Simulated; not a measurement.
## NiSe (model structure) sheet: optical absorption

Aim: how much light one layer of NiSe (model structure) absorbs, and at which energies. The structure is a model built here, which may or may not match a known phase.

Program: an electronic-structure code. Level of theory: DFT, PBE, plane-wave PAW, default files, scalar-relativistic, independent-particle optical response without local fields. Results are calculated unless marked as measured.

Most raw output is cut from this account.

**1. The structure**

The cell holds 4 atoms: 2 Se and 2 Ni. Its edges and angles: a = 3.622 Å, b = 3.622 Å, c = 30.527 Å, α = 90.0°, β = 90.0°, γ = 60.0°. All Te replaced by Se in a single layer of NiTe. Vacuum lies along c. The height across the vacuum is the one that the program set for its solve, not the one typed.

Structure file:

```cif
data_structure
_symmetry_space_group_name_H-M 'P 1'
_symmetry_Int_Tables_number 1
_cell_length_a 3.6216
_cell_length_b 3.6216
_cell_length_c 30.5268
_cell_angle_alpha 90.000
_cell_angle_beta 90.000
_cell_angle_gamma 60.000
_cell_volume 346.75
loop_
_atom_site_label
_atom_site_type_symbol
_atom_site_fract_x
_atom_site_fract_y
_atom_site_fract_z
_atom_site_occupancy
Se1 Se 0.00000 0.00000 0.26570 1
Se2 Se 0.66667 0.66667 0.37587 1
Ni3 Ni 0.00000 0.00000 0.34260 1
Ni4 Ni 0.66667 0.66667 0.29897 1
```

**2. Relaxation**

Spectra hang on bond lengths, so the cell is first brought to its minimum.

This step: DFT, PBE, plane-wave PAW, default files, scalar-relativistic, relaxation.

Contents of input.yaml:

```yaml
crystal:
  lattice:
    - [3.62163548, 0.0, 0.0]
    - [1.81081775, 3.13642834, 0.0]
    - [0.0, 0.0, 19.58506201]
  atoms:
    - { symbol: Se, position: [0.0, 0.0, 0.41413379] }
    - { symbol: Se, position: [0.66666667, 0.66666667, 0.58586621] }
    - { symbol: Ni, position: [0.0, 0.0, 0.53399763], spin: 1.0 }
    - { symbol: Ni, position: [0.66666667, 0.66666667, 0.46600237], spin: 1.0 }
  periodic: [true, true, false]
magnetization:
  spin_polarized: true
kpoints:
  mp_grid: { grid: [9, 9, 1] }
scf:
  occupations: { method: fermi_dirac, width: 0.05 }
hamiltonian:
  xc: pbe
  pseudopotentials: { kind: paw }
output:
  forces: true
  stress: true
relax:
  f_tol: 0.02
  max_steps: 50
  cell: {}
```

The run is started by

```sh
dft run input.yaml --threads 4 --pin off --max-ram 8192MiB --backend cpu --events-out ev --progress --plain --runs-dir out
```

Wall time 48 s (4 threads of Arm Neoverse V1, shared host); peak memory 0.98 GiB.

With the open boundary the program solves in a cell lengthened to 30.5 Å along the normal; volumes below are of that cell.

Relaxation path:

```
step  energy less that of the first step (eV)  largest force component (eV/Å)  volume (Å³)
   1                                   0.0000                          0.7159       346.75
   2                                  -0.0668                          0.4249       355.54
   3                                  -0.1094                          0.0412       369.48
   4                                  -0.1096                          0.0096       369.77
  5*                                  -0.1104                          0.0098       369.77
```

Relaxation steps marked * repeat the geometry before them on a plane-wave basis chosen anew for their cell, so energy and pressure can jump there.

The run keeps the 12 symmetry operations that it works with, so distortions that break them were not tested.

```
cell as run  before  after  change
      a (Å)   3.622  3.740  +3.3 %
      b (Å)   3.622  3.740  +3.3 %
```

The atoms that moved most (Å, along periodic axes as changes of fractional coordinates times the final cell, across vacuum about the mean position):

```
atom     dx     dy      dz  length
 Ni4  0.000  0.000  -0.069   0.069
 Ni3  0.000  0.000   0.069   0.069
 Se1  0.000  0.000   0.066   0.066
 Se2  0.000  0.000  -0.066   0.066
```

Final coordinates:

```xyz
4
Lattice="3.7399 0.0000 0.0000 1.8700 3.2389 0.0000 0.0000 0.0000 30.5268" Properties=species:S:1:pos:R:3
Se    0.0000    0.0000    8.1765
Se    3.7399    2.1592   11.4086
Ni    0.0000    0.0000   10.5273
Ni    3.7399    2.1592    9.0578
```

The relaxation ends with a largest force component of 0.0098 eV/Å. The starting moments have collapsed: the run ends non-magnetic.

**3. Ground state and bands**

The self-consistent density comes first; it also tells whether there is a gap, which decides the occupations and the need for a Drude term.

This step: DFT, PBE, plane-wave PAW, default files, scalar-relativistic, ground state.

The cell differs from the one that the last finished run ended in (c 30.527 → 18.230 Å).

Contents of input.yaml:

```yaml
crystal:
  lattice:
    - [3.7399210939, -6.0e-09, 0.0]
    - [1.8699605521, 3.2388666725, 0.0]
    - [0.0, 0.0, 18.23]
  atoms:
    - { symbol: Se, position: [0.0, 0.0, 0.4113515604] }
    - { symbol: Se, position: [0.6666666667, 0.6666666667, 0.5886484396] }
    - { symbol: Ni, position: [0.0, 0.0, 0.5403060713], spin: 1.0 }
    - { symbol: Ni, position: [0.6666666667, 0.6666666667, 0.4596939287], spin: 1.0 }
magnetization:
  spin_polarized: true
kpoints:
  mp_grid: { grid: [8, 8, 1] }
  band_path:
    path:
      - [0.0, 0.0, 0.0]
      - [0.0, -0.5, 0.0]
      - [0.33333333, -0.33333333, 0.0]
      - [0.0, 0.0, 0.0]
    npoints: 20
scf:
  occupations: { method: fermi_dirac, width: 0.05 }
  n_extra_bands: 9
hamiltonian:
  xc: pbe
  pseudopotentials: { kind: paw }
output:
  forces: true
  stress: true
  populations: true
  write_bands: true
  write_density: true
  write_potential: true
  elf: true
  volumetric_format: npy
```

It took 12 s on 4 threads; peak memory 0.85 GiB.

This step gave:

* free energy: -22618.6782 eV
* Fermi energy: 0.4667 eV
* electrons: 68
* symmetry operations: 12
* gap on the path: 0 eV

There are states at the Fermi level within the smearing, so the occupations stay smeared and the carriers get a Drude term. The cell is left with forces up to 0.04 eV/Å after its relaxation.

Both spins together. Electronic bands along the path, in eV, zero at the Fermi level; # counts the bands kept:

```
  point    #23    #24    #25    #26    #27    #28    #29    #30
      Γ   0.56   0.56   0.92   0.92   0.92   0.92   1.37   1.37
halfway  -0.59  -0.59  -0.40  -0.40   0.00   0.00   0.42   0.42
      M  -1.20  -1.20  -1.18  -1.18  -0.96  -0.96  -0.32  -0.32
halfway  -1.44  -1.44  -1.21  -1.21  -0.86  -0.86  -0.28  -0.28
      K  -1.48  -1.48  -1.48  -1.48  -0.53  -0.53  -0.53  -0.53
halfway  -0.82  -0.82  -0.57  -0.57  -0.30  -0.30   0.26   0.26
      Γ   0.56   0.56   0.92   0.92   0.92   0.92   1.37   1.37
```

Electrostatic potential energy in the ca plane at fractional y = 0.667, with atoms of Se and Ni within 0.2 Å of it. With pseudopotentials it is smooth inside the atoms' cores, unlike the true potential.

Values in eV, 5 rows by 16 columns, each cell a mean:
```
  5   5   5   5   5   5  -1 -13  -3 -14   0   5   5   5   5   5
  5   5   5   5   5   5  -6 -21 -13 -11  -5   5   5   5   5   5
  5   5   5   5   5   5  -1 -14  -4 -14  -1   5   5   5   5   5
  5   5   5   5   5   4  -1   1   0   1   4   5   5   5   5   5
  5   5   5   5   5   4  -1   1   0   1   4   5   5   5   5   5
```
Atoms in or near the plane, at fractional coordinates: Se at (0.59, 0.67), Ni at (0.46, 0.67).

ELF in the ca plane at fractional y = 0.667, with atoms of Se and Ni within 0.2 Å of it. It is the smooth field of the valence electrons, not physical close to the nuclei.

Ten even steps from '0' (0.00) to '9' (0.86), each cell a mean:
```
00000000000000023442212468887520000000000000
00000000000000012223422587799851000000000000
00000000000000001124742673389962000000000000
00000000000000001224532675589852000000000000
00000000000000012322222578899741000000000000
00000000000000135653222346776310000000000000
00000000000000257776422123321000000000000000
00000000000000257776421112210000000000000000
00000000000000146765322234543100000000000000
```
Atoms in or near the plane, at fractional coordinates: Se at (0.59, 0.67), Ni at (0.46, 0.67).

**4. Spectrum**

The spectrum is a sum over vertical transitions between filled and empty bands at the fixed density, so many empty bands are needed.

This step: DFT, PBE, plane-wave PAW, default files, scalar-relativistic, independent-particle optical response without local fields.

Contents of input.yaml:

```yaml
crystal:
  lattice:
    - [3.7399210939, -6.0e-09, 0.0]
    - [1.8699605521, 3.2388666725, 0.0]
    - [0.0, 0.0, 18.23]
  atoms:
    - { symbol: Se, position: [0.0, 0.0, 0.4113515604] }
    - { symbol: Se, position: [0.6666666667, 0.6666666667, 0.5886484396] }
    - { symbol: Ni, position: [0.0, 0.0, 0.5403060713] }
    - { symbol: Ni, position: [0.6666666667, 0.6666666667, 0.4596939287] }
kpoints:
  mp_grid: { grid: [11, 11, 1] }
scf:
  occupations: { method: fermi_dirac, width: 0.05 }
hamiltonian:
  xc: pbe
  pseudopotentials: { kind: paw }
output:
  optics:
    e_range: [0, 10]
    de: 0.05
    sigma: 0.1
    drude_damping: 0.05
    nscf_kmesh: { grid: [21, 21, 1] }
    bands: { spectra_wanted_up_to: 10 }
```

Elapsed: 74 s, on 4 threads; peak memory 1.4 GiB.

Read-outs, printed or worked out from the files:

| Item | Value |
| --- | --- |
| strongest absorbance peak | 1.585 eV |
| peak absorbance | 18.67 % |
| bands summed | 67 |
| spectra valid up to | 16.10 eV |
| program's estimate of the k-sum error in Im epsilon | 0.24 % |
| electrons in the f-sum | 19.05 |

The absorbance of the free sheet, E ∥ x or y has structure finer than the step of the table below, so its rows give means over 0.25 eV, whole bins alone (the curve runs from 0.3 to 10 eV). Peaks (eV: height): 0.600: 12.1, 1.600: 18.6, 5.850: 12.5, 8.950: 17.6.

Absorbance of the free sheet, E ∥ x or y against photon energy; means over each step:

photon energy (eV), absorbance of the free sheet, E ∥ x or y (%) and a bar:
```
     0.50        8.0 ############
     0.75        6.1 #########
     1.00        5.3 #######
     1.25        6.3 #########
     1.50       14.4 #########################
     1.75       11.1 ##################
     2.00        3.9 #####
     2.25        3.5 ####
     2.50        2.8 ##
     2.75        2.0 #
     3.00        1.6 
     3.25        1.6 
     3.50        2.5 ##
     3.75        3.2 ###
     4.00        3.8 ####
     4.25        3.8 ####
     4.50        4.7 ######
     4.75        4.0 #####
     5.00        4.2 #####
     5.25        6.4 #########
     5.50        9.5 ###############
     5.75       11.2 ###################
     6.00        9.9 ################
     6.25        8.8 ##############
     6.50        8.8 ##############
     6.75        6.2 #########
     7.00        5.5 #######
     7.25        6.8 ##########
     7.50        6.6 ##########
     7.75        8.3 #############
     8.00       11.3 ###################
     8.25       14.1 ########################
     8.50       14.7 #########################
     8.75       16.2 ############################
     9.00       17.2 ##############################
     9.25       14.7 #########################
     9.50       12.5 #####################
     9.75       11.9 ####################
```

The Im polarisability per area, E ∥ x or y has structure finer than the step of the table below, so its rows give means over 0.25 eV, whole bins alone (the curve runs from 0.3 to 10 eV). Peaks (eV: height): 0.550: 37.9, 1.550: 22.8.

Table of Im polarisability per area, E ∥ x or y by photon energy; means over each step:

```
photon energy (eV)  Im polarisability per area, E ∥ x or y (Å)
              0.50                                        26.6
              0.75                                        14.5
              1.00                                        8.76
              1.25                                        8.44
              1.50                                        17.8
              1.75                                        11.9
              2.00                                        3.24
              2.25                                        2.54
              2.50                                        1.81
              2.75                                        1.16
              3.00                                       0.838
              3.25                                       0.776
              3.50                                        1.15
              3.75                                        1.36
              4.00                                        1.54
              4.25                                        1.46
              4.50                                        1.73
              4.75                                        1.40
              5.00                                        1.36
              5.25                                        2.06
              5.50                                        3.02
              5.75                                        3.46
              6.00                                        2.89
              6.25                                        2.42
              6.50                                        2.33
              6.75                                        1.55
              7.00                                        1.30
              7.25                                        1.58
              7.50                                        1.49
              7.75                                        1.85
              8.00                                        2.53
              8.25                                        3.14
              8.50                                        3.20
              8.75                                        3.49
              9.00                                        3.66
              9.25                                        2.96
              9.50                                        2.38
              9.75                                        2.19
```

The Re polarisability per area, E ∥ x or y by photon energy:

```
photon energy (eV)  Re polarisability per area, E ∥ x or y (Å)
              0.50                                       -16.8
              0.75                                       -23.1
              1.00                                       -6.92
              1.25                                       -1.36
              1.50                                        3.63
              1.75                                       -15.1
              2.00                                       -7.91
              2.25                                       -4.98
              2.50                                       -3.84
              2.75                                       -2.64
              3.00                                       -1.61
              3.25                                      -0.619
              3.50                                      0.0868
              3.75                                      0.0869
              4.00                                       0.491
              4.25                                       0.574
              4.50                                       0.875
              4.75                                       0.591
              5.00                                        1.26
              5.25                                        1.82
              5.50                                        1.42
              5.75                                        1.02
              6.00                                      -0.509
              6.25                                      -0.134
              6.50                                      -0.506
              6.75                                      -0.415
              7.00                                       0.255
              7.25                                       0.535
              7.50                                       0.610
              7.75                                        1.30
              8.00                                        1.63
              8.25                                       0.638
              8.50                                       0.673
              8.75                                     -0.0841
              9.00                                      -0.791
              9.25                                       -1.57
              9.50                                       -1.28
              9.75                                       -1.51
             10.00                                       -1.30
```

**5. Summary of results**

| Quantity | Value |
| --- | --- |
| gap on the path | 0 eV |
| strongest absorbance peak | 1.59 eV |
| peak absorbance | 18.7 % |

At this level (PBE, independent particles) the NiSe sheet is metallic or nearly so and absorbs 3.6 % of green light at normal incidence. In the base run the highest peak of the absorbance, the carriers’ rise at the lowest energies apart, is 18.7 % of normally incident light, at 1.59 eV (E ∥ x, up to 10 eV). The carriers' damping of 0.05 eV is typed, not computed; it shapes the response at the lowest energies. The run has no spin polarisation. A start with parallel moments lost them; other magnetic orders weren't tried. In the base run the cell is 18.2 Å high, and the in-plane polarisability is (ε − 1) times that height over 4π; a run in another cell uses its own height. The Fermi-Dirac width of 0.05 eV acts as an electron temperature of 580 K in the carriers' term.

[Logs are printed without paths, hosts, clocks, repeated set-up lines and the standing remarks that a program may print on its own settings, such as how far it seeks lower states.]

[Hosts, paths, dates, database ids (printed as entryN), source tags and the programs' standing remarks are cut or masked in the printed files.]
